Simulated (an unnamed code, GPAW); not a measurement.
# Accuracy in the optics of TiSeS (model structure)

Aim: to see which settings the spectrum of TiSeS (model structure) depends on. The cell was made here by substitution or stacking, whether or not such a phase is known. The cell is first relaxed with the unnamed code.

Method: DFT, revPBE, plane-wave PAW (GPAW data sets), scalar-relativistic, RPA, optical limit, in GPAW 26.7.0.

### 1. Starting point

The cell holds 3 atoms: 1 Se, 1 Ti and 1 S. Cell: a = 3.955 Å, b = 3.955 Å, c = 30.186 Å, α = 90.0°, β = 90.0°, γ = 120.0°. All Sn replaced by Ti in a single layer of SnSeS. Vacuum lies along c. The height across the vacuum is the one that the program set for its solve, not the one typed.

### 2. Relaxation

The structure was built or cut out here, so it is relaxed before any spectrum is computed.

This step: DFT, revPBE, plane-wave PAW, default files, scalar-relativistic, relaxation (unnamed code).

The input, input.yaml:

```yaml
crystal:
  lattice:
    - [3.9554440016, 5.8e-09, 0.0]
    - [-1.9777220058, 3.4255149857, 0.0]
    - [0.0, 0.0, 19.0352208]
  atoms:
    - { symbol: Se, position: [0.0, 0.0, 0.58386608] }
    - { symbol: Ti, position: [0.3333333333, 0.6666666667, 0.49596663] }
    - { symbol: S, position: [0.6666666667, 0.3333333333, 0.41613392] }
  periodic: [true, true, false]
kpoints:
  mp_grid: { grid: [7, 7, 1] }
scf:
  occupations: { method: fermi_dirac, width: 0.05 }
hamiltonian:
  xc: revpbe
output:
  forces: true
  stress: true
relax:
  f_tol: 0.02
  max_steps: 50
  cell: {}
```

Command:

```console
dft run input.yaml --threads 1 --pin off --max-ram 4096MiB --backend cpu --events-out ev --progress --plain --runs-dir out
```

Numbers of over 12 decimals in the logs are rounded to 6 here.

What it wrote:

```text
[...]
F+E_penalty+E_count = -8884.41893858 eV   max|allowed force component| = 1.662e-3 eV/Å   (the final SCF, on the basis selected at the relaxed cell)
  cell:  # Å, volume = 320.1708 Å³
    - [3.499656, 5.119941188014623e-9, 0]
    - [-1.749828, 3.030791, 0]
    - [0, 0, 30.185637]
  atoms:
    - { symbol: Se, position: [2.3024130706842956e-18, 4.6048261320338595e-19, 0.365365] }
    - { symbol: Ti, position: [0.333333, 0.666667, 0.311249] }
    - { symbol: S, position: [0.666667, 0.333333, 0.266750] }
[key lines of the parts left out:]
SCF converged after 8 iterations
Free energy (F): -8884.418939 eV
Fermi energy:    -5.354185 eV
P = ½ c Tr σ = -0.0037 N/m
```

Elapsed: 54 s, on 1 thread of Arm Neoverse V1, shared host; peak memory 0.51 GiB.

With the open boundary the program solves in a cell lengthened to 30.2 Å along the normal; volumes below are of that cell.

The steps of the relaxation:

| step | energy less that of the first step (eV) | largest force component (eV/Å) | volume (Å³) |
| --- | --- | --- | --- |
| 1 | 0.0000 | 2.1848 | 409.00 |
| 2 | -0.7014 | 0.9426 | 398.25 |
| 3 | -1.1309 | 0.7988 | 359.90 |
| 4 | -1.2876 | 0.6347 | 335.53 |
| 5 | -1.3340 | 0.2378 | 316.77 |
| 6 | -1.3386 | 0.0407 | 321.16 |
| 7 | -1.3389 | 0.0010 | 320.17 |
| 8* | -1.3374 | 0.0017 | 320.17 |

Relaxation steps marked * repeat the geometry before them on a plane-wave basis chosen anew for their cell, so energy and pressure can jump there.

The run keeps the 6 symmetry operations that it works with, so distortions that break them were not tested.

```csv
cell as run,before,after,change
a (Å),3.955,3.500,-11.5 %
b (Å),3.955,3.500,-11.5 %
```

The atoms that moved most (Å, along periodic axes as changes of fractional coordinates times the final cell, across vacuum about the mean position):

| atom | dx | dy | dz | length |
| --- | --- | --- | --- | --- |
| S3 | 0.000 | 0.000 | 0.131 | 0.131 |
| Se1 | 0.000 | 0.000 | -0.085 | 0.085 |
| Ti2 | 0.000 | 0.000 | -0.046 | 0.046 |

Final coordinates:

```cif
data_structure
_symmetry_space_group_name_H-M 'P 1'
_symmetry_Int_Tables_number 1
_cell_length_a 3.4997
_cell_length_b 3.4997
_cell_length_c 30.1856
_cell_angle_alpha 90.000
_cell_angle_beta 90.000
_cell_angle_gamma 120.000
_cell_volume 320.17
loop_
_atom_site_label
_atom_site_type_symbol
_atom_site_fract_x
_atom_site_fract_y
_atom_site_fract_z
_atom_site_occupancy
Se1 Se 0.00000 0.00000 0.36536 1
Ti2 Ti 0.33333 0.66667 0.31125 1
S3 S 0.66667 0.33333 0.26675 1
```

The relaxation ends with a largest force component of 0.0017 eV/Å.

### 3. Ground state

The self-consistent density comes first; it also tells whether there is a gap, which decides the occupations and the need for a Drude term.

This step: DFT, revPBE, plane-wave PAW (GPAW data sets), scalar-relativistic, ground state (GPAW 26.7.0).

The cell differs from the one that the last finished run ended in (c 30.186 → 19.035 Å).

The input, gs.py:

```python
from ase import Atoms
from ase.dft.bandgap import bandgap
from gpaw import GPAW, PW, FermiDirac

atoms = Atoms(['Se', 'Ti', 'S'],
              cell=[[3.499656298893, 0.000000005119, 0.000000000000],
                    [-1.749828153880, 3.030791256796, 0.000000000000],
                    [0.000000000000, 0.000000000000, 19.035220800000]],
              scaled_positions=[[0.000000000000, 0.000000000000, 0.578190454600],
                                [0.333333333333, 0.666666666667, 0.492374933200],
                                [0.666666666667, 0.333333333333, 0.421809545400]],
              pbc=[True, True, False])
atoms.calc = GPAW(mode=PW(500), xc='revPBE', kpts={'size': (7, 7, 1), 'gamma': True},
                  occupations=FermiDirac(0.05), maxiter=150, txt='gs.txt')
print('energy (eV)', atoms.get_potential_energy())
print('Fermi level (eV)', atoms.calc.get_fermi_level())
print('valence electrons', atoms.calc.get_number_of_electrons())
print('gap (eV)', bandgap(atoms.calc, output=None)[0])
print('direct gap (eV)', bandgap(atoms.calc, direct=True, output=None)[0])
atoms.calc.write('gs.gpw')
```

Command:

```console
OMP_NUM_THREADS=1 python gs.py
```

What it wrote:

```text
__  _  _
 | _ |_)|_||  |
 |__||  | ||/\| - 26.7.0

Versions:
  Python: 3.12.14
  ASE:    3.29.0
  Numpy:  2.5.5
  Scipy:  1.18.1
  Libxc:  7.0.0

Input parameters:
  mode=PW(ecut=500.0),
  kpts=MonkhorstPack(size=(7, 7, 1), gamma=True),
  maxiter=150,
  occupations=Occupations(name='fermi-dirac', width=0.05, fixmagmom=False),
  xc=XC(name='revPBE')

Diagonalizing LCAO Hamiltonian
Converting LCAO to pw mode

       Se
[...]
|          0 |       -59.725 |     2.000 |
|        ... |               |           |
|          2 |       -35.878 |     2.000 |
|          3 |       -35.878 |     2.000 |
[...]
|         17 |         2.822 |     0.000 |
|         18 |         3.225 |     0.000 |

No gap
No difference between direct/indirect transitions
vacuum-level: 3.534  # V

--- standard output ---
energy (eV) -17.022001
Fermi level (eV) -1.820837
valence electrons 24.0
gap (eV) 0.0
direct gap (eV) 0.0
[key lines of the parts left out:]
Converged in 14 steps
Free energy:     -17.026345
dipole moment: (-7.172664, -10.719219, 0.007485)  # |e|*Ang
```

Read-outs, printed or worked out from the files:

* energy: -17.02 eV
* Fermi energy: -1.821 eV
* electrons: 24

There are states at the Fermi level within the smearing, so the occupations stay smeared and the carriers get a Drude term.

### 4. Bands for the response

At the fixed density, many empty bands are solved on the mesh of the response, since the spectrum sums over them.

This step: DFT, revPBE, plane-wave PAW (GPAW data sets), scalar-relativistic, bands at fixed density (GPAW 26.7.0).

The input, nscf.py:

```python
from ase.dft.bandgap import bandgap
from gpaw import GPAW, FermiDirac

calc = GPAW('gs.gpw').fixed_density(kpts={'size': (30, 30, 1), 'gamma': True}, nbands=54, convergence={'bands': 48},
                                    occupations=FermiDirac(0.05), txt='nscf.txt')
print('gap (eV)', bandgap(calc, output=None)[0])
print('direct gap (eV)', bandgap(calc, direct=True, output=None)[0])
print('top band over the Fermi level (eV)', min(calc.get_eigenvalues(kpt=k)[47] for k in range(len(calc.get_ibz_k_points()))) - calc.get_fermi_level())
calc.write('full.gpw', mode='all')
```

Command:

```console
OMP_NUM_THREADS=1 python nscf.py
```

What it wrote:

```text
Diagonalizing LCAO Hamiltonian
Converting LCAO to pw mode
convergence criteria:
- Maximum integral of absolute [eigenst]ate change: 4e-08 eV^2 / valence electron
maximum number of iterations: 150

SCF iterations
|iter     |      energy | eigst |  dens |
|iter:   1||             | +3.49 |       |
|iter:   2||             | +2.09 |       |
|iter:   3||             | +1.18 |       |
[...]
|iter:  16||             | -7.00 |       |
|iter:  17||             | -7.35 |       |
|iter:  18||             | -7.76c|       |
SCF steps: 18
  __  _  _
 | _ |_)|_||  |
 |__||  | ||/\| - 26.7.0

Versions:
  Python: 3.12.14
  ASE:    3.29.0
  Numpy:  2.5.5
  Scipy:  1.18.1
  Libxc:  7.0.0

Input parameters:
  mode=PW(ecut=500.0),
  convergence={'bands': 48},
  gpts=array([ 20,  20, 100]),
  kpts=MonkhorstPack(size=(30, 30, 1), gamma=True),
  maxiter=150,
  nbands=54,
  occupations=Occupations(name='fermi-dirac', width=0.05, fixmagmom=False),
  parallel={},
  xc=XC(name='revPBE')

--- standard output ---
gap (eV) 0.0
direct gap (eV) 0.0
top band over the Fermi level (eV) 17.259917
```

### 5. Dielectric function, RPA

Local fields let the induced charge screen the field inside the cell, which as a rule lowers ε, most along directions where the density is uneven.

This step: DFT, revPBE, plane-wave PAW (GPAW data sets), scalar-relativistic, RPA, optical limit (GPAW 26.7.0).

The input, df.py:

```python
from gpaw.response.df import DielectricFunction

df = DielectricFunction('full.gpw', frequencies={'type': 'nonlinear', 'domega0': 0.03, 'omega2': 8},
                        ecut=50,
                        eta=0.15,
                        nbands=48,
                        truncation='2D',
                        rate=0.1,
                        txt='df.txt')
for direction in ['x', 'z']:
    df.get_polarizability(xc='RPA', direction=direction, filename=f'df_{direction}.csv')
```

Command:

```console
OMP_NUM_THREADS=1 python df.py
```

What it wrote:

```text
Using integrator: PointIntegrator
NonLinearFrequencyDescriptor(from 0.000 to 79.533 eV, 519 points)
Nonperiodic BCs:  [False False  True]
Using integrator: PointIntegrator
NonLinearFrequencyDescriptor(from 0.000 to 79.533 eV, 519 points)
Nonperiodic BCs:  [False False  True]
Using integrator: PointIntegrator

Calculating chi0 body with:
    Ground state adapter containing:
    Number of spins: 1
    Number of kpoints: 900
    Number of irreducible kpoints: 91
    Number of completely occupied states: 10
    Number of partially occupied states: 14

[...]
Integral kind: spectral function wings

Calculating drude chi0 with:
    Number of frequency points:519
    Plasma frequency decay rate: 0.1 eV

    Ground state adapter containing:
    Number of spins: 1
    Number of kpoints: 900
    Number of irreducible kpoints: 91
    Number of completely occupied states: 10
    Number of partially occupied states: 14

Symmetries of q_c:
    Direct symmetries (Uq -> q): 6
    Indirect symmetries (TUq -> q): 6
In total 12 allowed symmetries.

91 groups of equivalent kpoints. 89.888889% reduction.

Integral kind: intraband
Plasma frequency:
[[1.15-0.j 0.  -0.j 0.  +0.j]
 [0.  -0.j 1.15-0.j 0.  +0.j]
 [0.  +0.j 0.  +0.j 0.  -0.j]]
```

This step gave:

```
strongest absorbance peak : 4.374 eV
peak absorbance           : 11.07 %
```

The absorbance of the free sheet, E ∥ x has structure finer than the step of the table below, so its rows give means over 0.5 eV, whole bins alone (the curve runs from 0.305 to 15.0 eV). Peaks (eV: height): 1.38: 10.3, 4.38: 11.1, 10.10: 10.1.

Absorbance of the free sheet, E ∥ x against photon energy; means over each step:

photon energy (eV), absorbance of the free sheet, E ∥ x (%) and a bar from the least value:
```
      1.0        5.5 #######
      1.5        8.3 ###################
      2.0        4.5 ###
      2.5        5.0 ####
      3.0        5.8 ########
      3.5        8.4 ###################
      4.0       10.9 ##############################
      4.5       10.9 ##############################
      5.0        8.9 #####################
      5.5        7.6 ################
      6.0        5.5 #######
      6.5        4.0 #
      7.0        3.9 
      7.5        5.9 ########
      8.0        5.5 #######
      8.5        6.9 #############
      9.0        8.8 #####################
      9.5        8.8 #####################
     10.0        9.6 ########################
     10.5        9.2 ######################
     11.0        7.5 ###############
     11.5        6.7 ############
     12.0        6.6 ############
     12.5        6.9 #############
     13.0        6.1 #########
     13.5        6.1 #########
     14.0        6.3 ##########
     14.5        5.6 #######
```

### 6. Carrier damping, 0.01 eV

The carriers' scattering rate is a typed number in the Drude term.

Changes to df.py since step 5:

```diff
@@ -7,5 +7,5 @@
                         truncation='2D',
-                        rate=0.1,
+                        rate=0.01,
                         txt='df.txt')
-for direction in ['x', 'z']:
+for direction in ['x']:
     df.get_polarizability(xc='RPA', direction=direction, filename=f'df_{direction}.csv')
```

Command:

```console
OMP_NUM_THREADS=1 python df.py
```

What it wrote:

```text
Using integrator: PointIntegrator
NonLinearFrequencyDescriptor(from 0.000 to 79.533 eV, 519 points)
Nonperiodic BCs:  [False False  True]
Using integrator: PointIntegrator
NonLinearFrequencyDescriptor(from 0.000 to 79.533 eV, 519 points)
Nonperiodic BCs:  [False False  True]
Using integrator: PointIntegrator

Calculating chi0 body with:
    Ground state adapter containing:
    Number of spins: 1
    Number of kpoints: 900
    Number of irreducible kpoints: 91
    Number of completely occupied states: 10
    Number of partially occupied states: 14

[...]
Integral kind: spectral function wings

Calculating drude chi0 with:
    Number of frequency points:519
    Plasma frequency decay rate: 0.01 eV

    Ground state adapter containing:
    Number of spins: 1
    Number of kpoints: 900
    Number of irreducible kpoints: 91
    Number of completely occupied states: 10
    Number of partially occupied states: 14

Symmetries of q_c:
    Direct symmetries (Uq -> q): 6
    Indirect symmetries (TUq -> q): 6
In total 12 allowed symmetries.

91 groups of equivalent kpoints. 89.888889% reduction.

Integral kind: intraband
Plasma frequency:
[[1.15-0.j 0.  -0.j 0.  +0.j]
 [0.  -0.j 1.15-0.j 0.  +0.j]
 [0.  +0.j 0.  +0.j 0.  -0.j]]
```

This step gave:

| Item | Value |
| --- | --- |
| peak absorbance | 11.06 % |

The absorbance of the free sheet has structure finer than the step of the table below, so its rows give means over 0.5 eV, whole bins alone (the curve runs from 0.305 to 15.0 eV). Peaks (eV: height): base run 1.38: 10.3, 4.38: 11.1, 10.10: 10.1; carrier damping, 0.01 eV 1.38: 10.2, 4.38: 11.1, 10.10: 10.1.

The runs together. The absorbance of the free sheet by photon energy; means over each step:

```
photon energy (eV)  base run (%)  carrier damping, 0.01 eV (%)
               1.0          5.49                          5.27
               1.5          8.33                          8.24
               2.0          4.50                          4.45
               2.5          4.96                          4.92
               3.0          5.81                          5.79
               3.5          8.44                          8.42
               4.0          10.9                          10.8
               4.5          10.9                          10.9
               5.0          8.87                          8.86
               5.5          7.65                          7.64
               6.0          5.46                          5.46
               6.5          4.04                          4.03
               7.0          3.91                          3.91
               7.5          5.87                          5.87
               8.0          5.52                          5.51
               8.5          6.90                          6.90
               9.0          8.83                          8.83
               9.5          8.78                          8.78
              10.0          9.57                          9.57
              10.5          9.15                          9.15
              11.0          7.51                          7.51
              11.5          6.67                          6.67
              12.0          6.63                          6.63
              12.5          6.86                          6.86
              13.0          6.06                          6.06
              13.5          6.08                          6.08
              14.0          6.26                          6.26
              14.5          5.63                          5.63
```

The strongest peak stays at 4.37 eV.

(Part 1 of 2 ends here.)

[Machine, clock and banner lines and Python warnings are left out of the logs.]

[Logs are printed without paths, hosts, clocks, repeated set-up lines and the standing remarks that a program may print on its own settings, such as how far it seeks lower states.]

[Hosts, paths, dates, database ids (printed as entryN), source tags and the programs' standing remarks are cut or masked in the printed files.]
